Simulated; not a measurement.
# Carriers in CeO2

How do electrons and holes move in CeO2? Find the band edges, their curvature and the transport coefficients against doping.

Method: DFT PBEsol, scalar-relativistic, plane waves, PAW; PAW set soft_1.

The experiments to compare with:

“Strengths of covalent bonds in LnO2 determined from O K-edge XANES spectra using a Hubbard model” (2023, pmc:10646950) quotes from earlier work for CeO2, fluorite (bulk CeO2, literature): band gap (O 2p to Ce 4f charge-transfer optical gap, earlier measurement) 3.23 ± 0.05 eV [Literature optical onset of the O 2p to Ce 4f charge-transfer band].

### 1. The structure

Symmetry: Fm-3m, No. 225, cubic system. Conventional cell: a = 5.407 Å, b = 5.407 Å, c = 5.407 Å, α = 90.00°, β = 90.00°, γ = 90.00°. Ce has 8 O at 2.34 Å nearest. Nearest to O lie 4 Ce at 2.34 Å. Farther neighbours and most contacts between anions are not listed.

### 2. A first look on a coarse mesh

A cheap first run: it tells metal from semiconductor and sets the mesh and the occupations of what follows.

Input file input.yaml:

```yaml
crystal:
  lattice:
    - [0.0, 2.70365, 2.70365]
    - [2.70365, 0.0, 2.70365]
    - [2.70365, 2.70365, 0.0]
  atoms:
    - { symbol: Ce, position: [0.0, 0.0, 0.0] }
    - { symbol: O, position: [0.25, 0.25, 0.25] }
    - { symbol: O, position: [0.75, 0.75, 0.75] }
kpoints:
  mp_grid: { grid: [6, 6, 6] }
hamiltonian:
  xc: pbesol
  pseudopotentials: { kind: paw, paw: { folder: soft_1 }, xc_functional: pbe }
scf:
  occupations: { method: gaussian, width: 0.1 }
output:
  forces: true
  stress: true
  eigenvalues: true
basis:
  ecutwfc: 600.0
```

Launch:

```sh
dft run input.yaml --threads 8 --pin off --max-ram 16384MiB --backend cpu --events-out ev --progress --plain --runs-dir out
```

Numbers of over 12 decimals in the logs are rounded to 6 here.

Output:

```text
band count auto-derived: 22 (N_el = 24.0; filled up to band 12; 16 by the electrons, moments and atoms)
Engine: dft, aarch64-unknown-linux-gnu
Pseudopotentials: kind: paw
Pseudopotential: Ce, paw, valence charge 12, recommended cutoff 420 eV (normal), soft_1/Ce.paw
Pseudopotential: O, paw, valence charge 6, recommended cutoff 420 eV (normal), soft_1/O.paw
Functional definition: PBEsol
  exchange = pbesol_x
  correlation = pbesol_c
Crystal: 3 atoms, lattice volume = 39.526 Å³
Basis set: ecut = 600 eV, 1363 PW (Γ), exchange–correlation on 64×64×64 points (8 copies of the dense FFT grid, shifted against one another)
Bands: 22, of which v1, the nominal top of the filled ones, is band 12 counted from 1 (11 counted from 0)
Symmetry: 48 space group operations
Space group: Fm-3m (ITA 225), of the structure as read, at distance tolerance 3.4e-5 Å
k-points: 16 of 216
Non-local potential: Ce, projectors of the file, l = 0: 3, l = 1: 2, l = 2: 2, l = 3: 3
Non-local potential: O, projectors of the file, l = 0: 2, l = 1: 2, l = 2: 1
PAW form: soft (Blöchl's): semilocal exchange-correlation on the pseudo side does not see the compensation charge
PAW frozen core: Ce, regenerated for the run's functional, and the local potential with it (the file was generated under x = pbe(κ = 0.804, μ = 0.219515), c = pbe(β = 0.066725))
PAW frozen core: O, regenerated for the run's functional, and the local potential with it (the file was generated under x = pbe(κ = 0.804, μ = 0.219515), c = pbe(β = 0.066725))
PAW one-centre angular grid: Ce, 590 points (default); XC on 64 Gauss nodes
PAW one-centre angular grid: O, 110 points (default); XC on 64 Gauss nodes
Initial density: superposition of atomic densities (chi_scale 0.1, normalization cell, long waves kept (reshape's long-wave potential 0.00 eV rms))
Initial wavefunctions: pseudopotential atomic-orbital guess
Functional: x = pbesol(κ = 0.804, μ = 0.123457), c = pbesol(β = 0.046)
SCF iter   1: F=—  HF=-7612.252892 eV  |F-HF|=—  |Δ(HF+E_count)|=         —  Δρ=5.48e-2  dr2=8.33e-1  ethr=3.10e-3  ⟨swp⟩=5.0  Hψ=1312  notcnv=0
preconditioner: auto → none  [insulator: Δε(μ)=1.984 eV  Ē_g=11.846 eV  σ=0.100 eV  W_gap=1.00  n_scr=14 (ndim 8)  ℏωp=27.7 eV  f_vac=0.000  D(μ)=0.00/eV (n_scr^D=0)  ε∞_Penn≈6.5]
SCF iter   2: F=—  HF=-7612.118013 eV  |F-HF|=—  |Δ(HF+E_count)|=   1.35e-1  Δρ=2.03e-2  dr2=1.34e-1  ethr=3.10e-3  ⟨swp⟩=2.0  Hψ=593  notcnv=0  defer=46
SCF iter   3: F=—  HF=-7612.125074 eV  |F-HF|=—  |Δ(HF+E_count)|=   7.06e-3  Δρ=5.25e-3  dr2=4.92e-3  ethr=5.60e-4  ⟨swp⟩=3.0  Hψ=594  notcnv=0  defer=47
SCF iter   4: F=—  HF=-7612.126300 eV  |F-HF|=—  |Δ(HF+E_count)|=   1.23e-3  Δρ=1.22e-3  dr2=6.53e-4  ethr=2.05e-5  ⟨swp⟩=2.0  Hψ=513  notcnv=0  defer=47
SCF iter   5: F=—  HF=-7612.126314 eV  |F-HF|=—  |Δ(HF+E_count)|=   1.47e-5  Δρ=1.06e-4  dr2=5.66e-6  ethr=2.72e-6  ⟨swp⟩=2.7  Hψ=463  notcnv=0  defer=47
SCF iter   6: F=—  HF=-7612.126313 eV  |F-HF|=—  |Δ(HF+E_count)|=   1.05e-6  Δρ=1.12e-5  dr2=1.95e-8  ethr=4.17e-10  ⟨swp⟩=8.2  Hψ=1676  notcnv=0
SCF iter   7: F=-7612.126313 eV  HF=-7612.126313 eV  |F-HF|=9.46e-11  |Δ(HF+E_count)|=   5.22e-9  Δρ=1.02e-6  dr2=1.16e-10  ethr=8.13e-11  ⟨swp⟩=1.9  Hψ=998  notcnv=0
SCF 1 converged in 7 iterations: F = -7612.126313 eV  dr2 = 1.16e-10
  greatest PAW one-centre occupation: 0.982 electrons in one spin orbital (limit 2), on the Ce atom at site 0 (counted from 0), in its partial waves of l = 0
SCF converged after 7 iterations
Free energy (F): -7612.126313 eV
Harris-Foulkes:  -7612.126313 eV  (|F-HF|=9.46e-11)
Internal energy: -7612.126313 eV  (E = F + TS)
E sigma→0 (E₀):  -7612.126313 eV
Fermi energy:    11.627837 eV
--- Per-component energies (eV) ---
  E_band       = 19.820863
  E_kinetic    = 577.208547
  E_local      = -917.125599  (includes V_loc(G=0)·N_el)
  E_nonlocal   = 204.740092
  E_hartree    = 340.550933
  E_xc         = -290.025573
  E_vxc        = -356.874073  (∫ρ·V_xc dr)
  E_paw        = -5797.155675  (= ΣΔE_a)
  E_vpaw       = -169.230616  (= ΣTr[D̂ρ^β])
  E_aug_tail   = 0.000382  (compensation charges beyond the density's cutoff)
  E_ewald      = -1730.615845
  E_core_change = 0.296425  (= ΣΔE_core)
  E_smearing   = -0.000000  (= −TS)
  E_closure    = 0.000000  (closes the sum)
  Σ components = -7612.126313   (vs F -7612.126313, Δ=0.00e0)
--- Forces (eV/Å), atoms counted from 1 ---
  atom   1  Ce    -0.00000000     0.00000000     0.00000000
  atom   2  O      0.00000000     0.00000000     0.00000000
  atom   3  O     -0.00000000     0.00000000     0.00000000
  max |Σ_I F_I| component: 3.24e-17 eV/Å
--- Stress (GPa, compression-positive) ---
       -0.928135       0.000000      -0.000000
       -0.000000      -0.928135      -0.000000
        0.000000       0.000000      -0.928135
  P = ⅓ Tr σ = -0.9281 GPa (-9.281 kbar)
--- Band table (eV; the first three rows and the last of 16) ---
  k-point 0: bands = [... 8 lower, 6.7592, 10.0669, 10.0669, 10.0669, 12.9840, 12.9840, 12.9840, 13.2587, ... 6 higher]
  k-point 1: bands = [... 8 lower, 7.4446, 9.8326, 9.9721, 9.9721, 12.9552, 12.9552, 12.9865, 13.2897, ... 6 higher]
  k-point 2: bands = [... 8 lower, 8.7438, 9.5669, 9.8711, 9.8711, 12.8805, 12.8805, 12.9393, 12.9914, ... 6 higher]
  k-point 15: bands = [... 8 lower, 9.5522, 9.7306, 9.9257, 10.0303, 12.7527, 12.8365, 12.8373, 13.0019, ... 6 higher]
```

Elapsed: 0.44 s, on 8 threads of Arm Neoverse V2, shared host; peak memory 0.36 GiB; 1.9 s of CPU time.

Numbers from this step:

```
free energy                         : -7612.1263 eV
pressure                            : -0.9281 GPa
energy per atom                     : -2537.3754 eV
volume per atom                     : 13.18 Å³/atom
VBM k                               : 0.1667, 0.3333, -0.5
CBM k                               : 0, 0, -0.5
gap on the ground-state mesh        : 2.071 eV
direct gap on the ground-state mesh : 2.148 eV
```

The cell starts near rest (-0.9 GPa), and the mesh shows a gap of 2.07 eV.

### 3. Relaxing the structure

Band edges move by tens of meV for each per cent of volume, so cell and ions are relaxed before anything is read from the bands.

input.yaml, the sections that differ from step 2:

```yaml
kpoints:
  mp_grid: { grid: [8, 8, 8] }
scf:
  occupations: { method: gaussian, width: 0.02 }
output:
  forces: true
  stress: true
  eigenvalues: true
  write_density: true
  write_potential: true
  elf: true
  volumetric_format: npy
relax:
  adjacent_minimum: "off"
  f_tol: 0.005
  max_steps: 80
  cell: { stress_tol: 0.05 }
# crystal, hamiltonian, basis: as in step 2
```

Output:

```text
[...]
Crystal: 3 atoms, lattice volume = 39.526 Å³
Basis set: ecut = 600 eV, 1363 PW (Γ), exchange–correlation on 64×64×64 points (8 copies of the dense FFT grid, shifted against one another)
Bands: 22, of which v1, the nominal top of the filled ones, is band 12 counted from 1 (11 counted from 0)
Symmetry: 48 space group operations
[...]
k-points: 29 of 512
[...]
SCF iter   1: F=—  HF=-7612.252821 eV  |F-HF|=—  |Δ(HF+E_count)|=         —  Δρ=5.48e-2  dr2=8.32e-1  ethr=3.10e-3  ⟨swp⟩=5.5  Hψ=2585  notcnv=0
[...]
SCF iter   7: F=-7612.126320 eV  HF=-7612.126320 eV  |F-HF|=1.11e-10  |Δ(HF+E_count)|=   4.99e-9  Δρ=1.02e-6  dr2=1.05e-10  ethr=8.42e-11  ⟨swp⟩=4.9  Hψ=2882  notcnv=0
SCF 1 converged in 7 iterations: F = -7612.126320 eV  dr2 = 1.05e-10
[...]
relax step   1: F+E_penalty+E_count = -7612.12632044 eV  Δ(F+E_penalty+E_count) = +0.000e0 eV  max|allowed force component| = 1.465e-17 eV/Å  Δτ_max = 0.0000 Å  P = -0.928 GPa  Ω = 39.526 Å³  (7 SCF iters, dr2 threshold 1.00e-7 eV, accepted)
Crystal: 3 atoms, lattice volume = 39.201 Å³
Basis set: ecut = 600 eV, 1291 PW (Γ), exchange–correlation on 64×64×64 points (8 copies of the dense FFT grid, shifted against one another)
[...]
iter 1 solved again at ethr=5.38e-6 eV; its pass at ethr=3.10e-3 eV (dr2=1.29e-3 eV) is discarded
[...]
SCF iter   5: F=-7612.126637 eV  HF=-7612.126637 eV  |F-HF|=1.42e-8  |Δ(HF+E_count)|=   4.32e-7  Δρ=1.63e-5  dr2=4.61e-8  ethr=1.25e-9  ⟨swp⟩=8.9  Hψ=3826  notcnv=0
SCF 2 converged in 5 iterations: F = -7612.126637 eV  dr2 = 4.61e-8
relax step   2: F+E_penalty+E_count = -7612.12663745 eV  Δ(F+E_penalty+E_count) = -3.170e-4 eV  max|allowed force component| = 1.079e-16 eV/Å  Δτ_max = 0.0000 Å  P = +0.650 GPa  Ω = 39.201 Å³  energy of the carried Pulay correction = +2.151e-5 eV  (5 SCF iters, dr2 threshold 3.00e-7 eV, accepted)
Crystal: 3 atoms, lattice volume = 39.334 Å³
[...]
SCF iter   4: F=-7612.126895 eV  HF=-7612.126895 eV  |F-HF|=1.71e-8  |Δ(HF+E_count)|=   2.25e-7  Δρ=1.99e-5  dr2=1.32e-7  ethr=1.25e-9  ⟨swp⟩=7.1  Hψ=3449  notcnv=0
SCF 3 converged in 4 iterations: F = -7612.126895 eV  dr2 = 1.32e-7
relax step   3: F+E_penalty+E_count = -7612.12689463 eV  Δ(F+E_penalty+E_count) = -2.572e-4 eV  max|allowed force component| = 7.710e-17 eV/Å  Δτ_max = 0.0000 Å  P = -0.006 GPa  Ω = 39.334 Å³  energy of the carried Pulay correction = +1.267e-5 eV  (4 SCF iters, dr2 threshold 3.00e-7 eV, accepted)
[...]
SCF iter   6: F=-7612.126880 eV  HF=-7612.126880 eV  |F-HF|=0.00e0  |Δ(HF+E_count)|=  1.82e-11  Δρ=7.94e-8  dr2=1.04e-12  ethr=1.00e-12  ⟨swp⟩=5.2  Hψ=2043  notcnv=0
SCF 4 converged in 6 iterations: F = -7612.126880 eV  dr2 = 1.04e-12
relax step   4: F+E_penalty+E_count = -7612.12688042 eV  Δ(F+E_penalty+E_count) = +1.421e-5 eV  max|allowed force component| = 8.635e-17 eV/Å  Δτ_max = 0.0000 Å  P = -0.006 GPa  Ω = 39.334 Å³  stress off target by 6.23e-3 GPa  SCF on the basis re-selected at this cell (its energy is not comparable with the rows above)  (6 SCF iters)
basis re-selected at this cell: Δ(F+E_penalty+E_count) = +1.421e-5 eV, ΔP = -0.000 GPa vs the last step (what re-selecting the basis moved, of the pressure what is left beyond the Pulay correction that the steps carried, after the strain that the cell walked since its last selection, with what the two solves' SCF thresholds leave and, on support functions, any second-order correction that the steps lacked; it is no m [...]
SCF converged after 6 iterations
Free energy (F): -7612.126880 eV
[...]
Internal energy: -7612.126880 eV  (E = F + TS)
E sigma→0 (E₀):  -7612.126880 eV
Fermi energy:    11.767389 eV
[...]
--- Stress (GPa, compression-positive) ---
       -0.006231      -0.000000      -0.000000
       -0.000000      -0.006231      -0.000000
       -0.000000      -0.000000      -0.006231
  P = ⅓ Tr σ = -0.0062 GPa (-0.062 kbar)
--- Band table (eV; the first three rows and the last of 29) ---
  k-point 0: bands = [... 8 lower, 6.8084, 10.1371, 10.1371, 10.1371, 13.0814, 13.0814, 13.0814, 13.3600, ... 6 higher]
  k-point 1: bands = [... 8 lower, 7.2164, 9.9915, 10.0789, 10.0789, 13.0654, 13.0654, 13.0829, 13.3796, ... 6 higher]
  k-point 2: bands = [... 8 lower, 8.1714, 9.7365, 9.9737, 9.9737, 13.0146, 13.0146, 13.0864, 13.2786, ... 6 higher]
  k-point 28: bands = [... 8 lower, 9.6999, 9.6999, 10.0171, 10.0792, 12.8266, 12.9539, 12.9539, 13.2011, ... 6 higher]
--- Relaxed structure (3 steps of the walk, 3 accepted, 1 SCFs on fresh bases) ---
  F+E_penalty+E_count = -7612.12688042 eV   max|allowed force component| = 8.635e-17 eV/Å   (the final SCF, on the basis selected at the relaxed cell)
  cell:  # Å, volume = 39.3341 Å³
    - [0, 2.699271, 2.699271]
    - [2.699271, 0, 2.699271]
    - [2.699271, 2.699271, 0]
  atoms:
    - { symbol: Ce, position: [0, 0, 0] }
    - { symbol: O, position: [0.25, 0.25, 0.25] }
    - { symbol: O, position: [0.750000, 0.750000, 0.750000] }
```

Wall time 1.8 s (8 threads); peak memory 0.42 GiB.

Step by step:

```
step  energy less that of the first step (eV)  largest force component (eV/Å)  pressure (GPa)  volume (Å³)
   1                                   0.0000                          0.0000           -0.93        39.53
   2                                  -0.0003                          0.0000            0.65        39.20
   3                                  -0.0006                          0.0000           -0.01        39.33
  4*                                  -0.0006                          0.0000           -0.01        39.33
```

Relaxation steps marked * repeat the geometry before them on a plane-wave basis chosen anew for their cell, so energy and pressure can jump there.

Forces are held to the 48 operations that the run works with; a distortion that breaks them can't arise in this run.

```
conventional cell, symmetrised  before  after  change
                         a (Å)   5.407  5.399  -0.2 %
                         b (Å)   5.407  5.399  -0.2 %
                         c (Å)   5.407  5.399  -0.2 %
              volume (Å³/atom)   13.18  13.11  -0.5 %
```

The relaxed structure:

```
Ce O
1.0
     0.00000    2.69927    2.69927
     2.69927    0.00000    2.69927
     2.69927    2.69927    0.00000
Ce O
1 2
Direct
  0.00000 0.00000 0.00000
  0.25000 0.25000 0.25000
  0.75000 0.75000 0.75000
```

Numbers from this step:

```yaml
free_energy: -7612.1269 eV
pressure: -0.006231 GPa
energy_per_atom: -2537.3756 eV
volume_per_atom: 13.11 Å³/atom
vbm_k: 0, 0.25, -0.25
gap_on_the_ground_state_mesh: 1.968 eV
direct_gap_on_the_ground_state_mesh: 2.080 eV
```

ELF in the ac plane of a cell with a along [110], b along [-110] and c along [001] of the cube at fractional y = 0.000, with atoms of Ce and O within 0.2 Å of it. It is the smooth field of the valence electrons, not physical close to the nuclei.

Values, 8 rows by 16 columns, each cell a mean:
```
0.63 0.73 0.35 0.41 0.47 0.32 0.62 0.67 0.63 0.73 0.35 0.41 0.47 0.32 0.62 0.67
0.49 0.28 0.55 0.71 0.63 0.68 0.32 0.43 0.49 0.28 0.55 0.71 0.63 0.68 0.32 0.43
0.03 0.18 0.64 0.74 0.72 0.73 0.33 0.05 0.03 0.18 0.64 0.74 0.72 0.73 0.33 0.05
0.02 0.06 0.19 0.30 0.32 0.23 0.09 0.02 0.02 0.06 0.19 0.30 0.32 0.23 0.09 0.02
0.02 0.08 0.30 0.47 0.50 0.38 0.16 0.03 0.02 0.08 0.30 0.47 0.50 0.38 0.16 0.03
0.06 0.18 0.67 0.71 0.63 0.75 0.34 0.06 0.06 0.18 0.67 0.71 0.63 0.75 0.34 0.06
0.67 0.42 0.49 0.71 0.72 0.61 0.34 0.60 0.67 0.42 0.49 0.71 0.72 0.61 0.34 0.60
0.45 0.73 0.38 0.26 0.29 0.24 0.68 0.59 0.45 0.73 0.38 0.26 0.29 0.24 0.68 0.59
```
Columns run along a (7.6 Å), rows up along c (5.4 Å), edges of the conventional cell, whose origin can differ from the input's. Atoms in or near the plane, at fractional coordinates: Ce at (0.00, 0.00), Ce at (0.50, 0.00), O at (0.25, 0.25), O at (0.75, 0.25), O at (0.25, 0.75), O at (0.75, 0.75).

Valence density in the ac plane of a cell with a along [110], b along [-110] and c along [001] of the cube at fractional y = 0.000, with atoms of Ce and O within 0.2 Å of it. It is the smooth field of the valence electrons, not physical close to the nuclei.

Ten even steps from '0' (0.0 e/Å³) to '9' (7.6 e/Å³), each cell a mean:
```
221000001222200000022
210011100122100110012
000147410000002662000
000169510000003883000
000024200000001331000
000000000000000000000
000000000000000000000
000000000000000000000
000011100000000110000
000147410000002662000
000169510000003883000
110024200111001331001
221000001222100000012
221000001222200000122
```
Columns run along a (7.6 Å), rows up along c (5.4 Å), edges of the conventional cell, whose origin can differ from the input's. Atoms in or near the plane, at fractional coordinates: Ce at (0.00, 0.00), Ce at (0.50, 0.00), O at (0.25, 0.25), O at (0.75, 0.25), O at (0.25, 0.75), O at (0.75, 0.75).

Electrostatic potential energy in the ac plane of a cell with a along [110], b along [-110] and c along [001] of the cube at fractional y = 0.000, with atoms of Ce and O within 0.2 Å of it. With pseudopotentials it is smooth inside the atoms' cores, unlike the true potential.

Ten even steps from '_' (-30 eV) to '@' (16 eV), each cell a mean:
```
____--##@@@@@@##--______..++%%@@@@%%++..__
..::++%%##**##%%++::..::==##%%****%%##==..
++**%%##::__::##%%**++++##%%==....++%%##++
%%@@@@##..__..##@@@@%%%%@@@@--____==@@@@%%
@@@@@@@@==::==@@@@@@@@@@@@@@##----##@@@@@@
@@@@@@@@@@%%@@@@@@@@@@@@@@@@@@%%@@@@@@@@@@
@@@@@@@@@@@@@@@@@@@@@@@@@@@@@@@@@@@@@@@@@@
@@@@@@@@@@@@@@@@@@@@@@@@@@@@@@@@@@@@@@@@@@
@@@@@@@@##**%%@@@@@@@@@@@@@@@@****@@@@@@@@
@@@@@@%%::__::%%@@@@@@@@@@@@++....++@@@@@@
##%%@@**..__..##@@%%##%%%%%%--____==%%%%%%
--==##%%==::==%%##==--==**%%**----**%%**--
__..==%%@@%%@@##==..____::**%%%%%%%%**::__
____--##@@@@@@##::______..++%%@@@@%%==..__
```
Columns run along a (7.6 Å; values clipped at the 3rd and 97th percentile), rows up along c (5.4 Å), edges of the conventional cell, whose origin can differ from the input's. Atoms in or near the plane, at fractional coordinates: Ce at (0.00, 0.00), Ce at (0.50, 0.00), O at (0.25, 0.25), O at (0.75, 0.25), O at (0.25, 0.75), O at (0.75, 0.75).

### 4. Tight relaxation

The runs that follow take small differences, which need a base closer to rest than an ordinary relaxation gives.

input.yaml, the sections that differ from step 3:

```yaml
crystal:
  lattice:
    - [0.0, 2.6992711128, 2.6992711128]
    - [2.6992711128, 0.0, 2.6992711128]
    - [2.6992711128, 2.6992711128, 0.0]
  atoms:
    - { symbol: Ce, position: [0.0, 0.0, 0.0] }
    - { symbol: O, position: [0.25, 0.25, 0.25] }
    - { symbol: O, position: [0.75, 0.75, 0.75] }
scf:
  occupations: { method: fixed }
output:
  forces: true
  stress: true
  eigenvalues: true
relax:
  adjacent_minimum: "off"
  f_tol: 0.001
  max_steps: 60
  cell: { stress_tol: 0.01 }
# kpoints, hamiltonian, basis: as in step 3
```

Output:

```text
[...]
Crystal: 3 atoms, lattice volume = 39.334 Å³
Basis set: ecut = 600 eV, 1363 PW (Γ), exchange–correlation on 64×64×64 points (8 copies of the dense FFT grid, shifted against one another)
Bands: 16, of which v1, the nominal top of the filled ones, is band 12 counted from 1 (11 counted from 0)
Symmetry: 48 space group operations
[...]
k-points: 29 of 512
[...]
--- Relaxed structure (1 steps of the walk, 1 accepted, 1 SCFs on fresh bases) ---
[...]
cell:  # Å, volume = 39.3341 Å³
    - [0.0, 2.6992711128, 2.6992711128]
    - [2.6992711128, 0.0, 2.6992711128]
    - [2.6992711128, 2.6992711128, 0.0]
  atoms:
    - { symbol: Ce, position: [0.0, 0.0, 0.0] }
    - { symbol: O, position: [0.25, 0.25, 0.25] }
    - { symbol: O, position: [0.75, 0.75, 0.75] }
[key lines of the parts left out:]
SCF converged after 5 iterations
Free energy (F): -7612.126880 eV
Fermi energy:    10.783033 eV
P = ⅓ Tr σ = -0.0062 GPa (-0.062 kbar)
```

Run time: 1 s. Hardware: 8 threads; peak memory 0.4 GiB.

Little changed from the start: no atom moved by 0.005 Å and no cell edge by 0.1 %.

Numbers from this step:

- pressure: -0.006226 GPa

[end of part 1 of 3]

[Launcher and loader lines and one remark on files are left out of these logs.]

[Logs are printed without paths, hosts, clocks, repeated set-up lines and the standing remarks that a program may print on its own settings, such as how far it seeks lower states.]

[Hosts, paths, dates, database ids (printed as entryN), source tags and the programs' standing remarks are cut or masked in the printed files.]
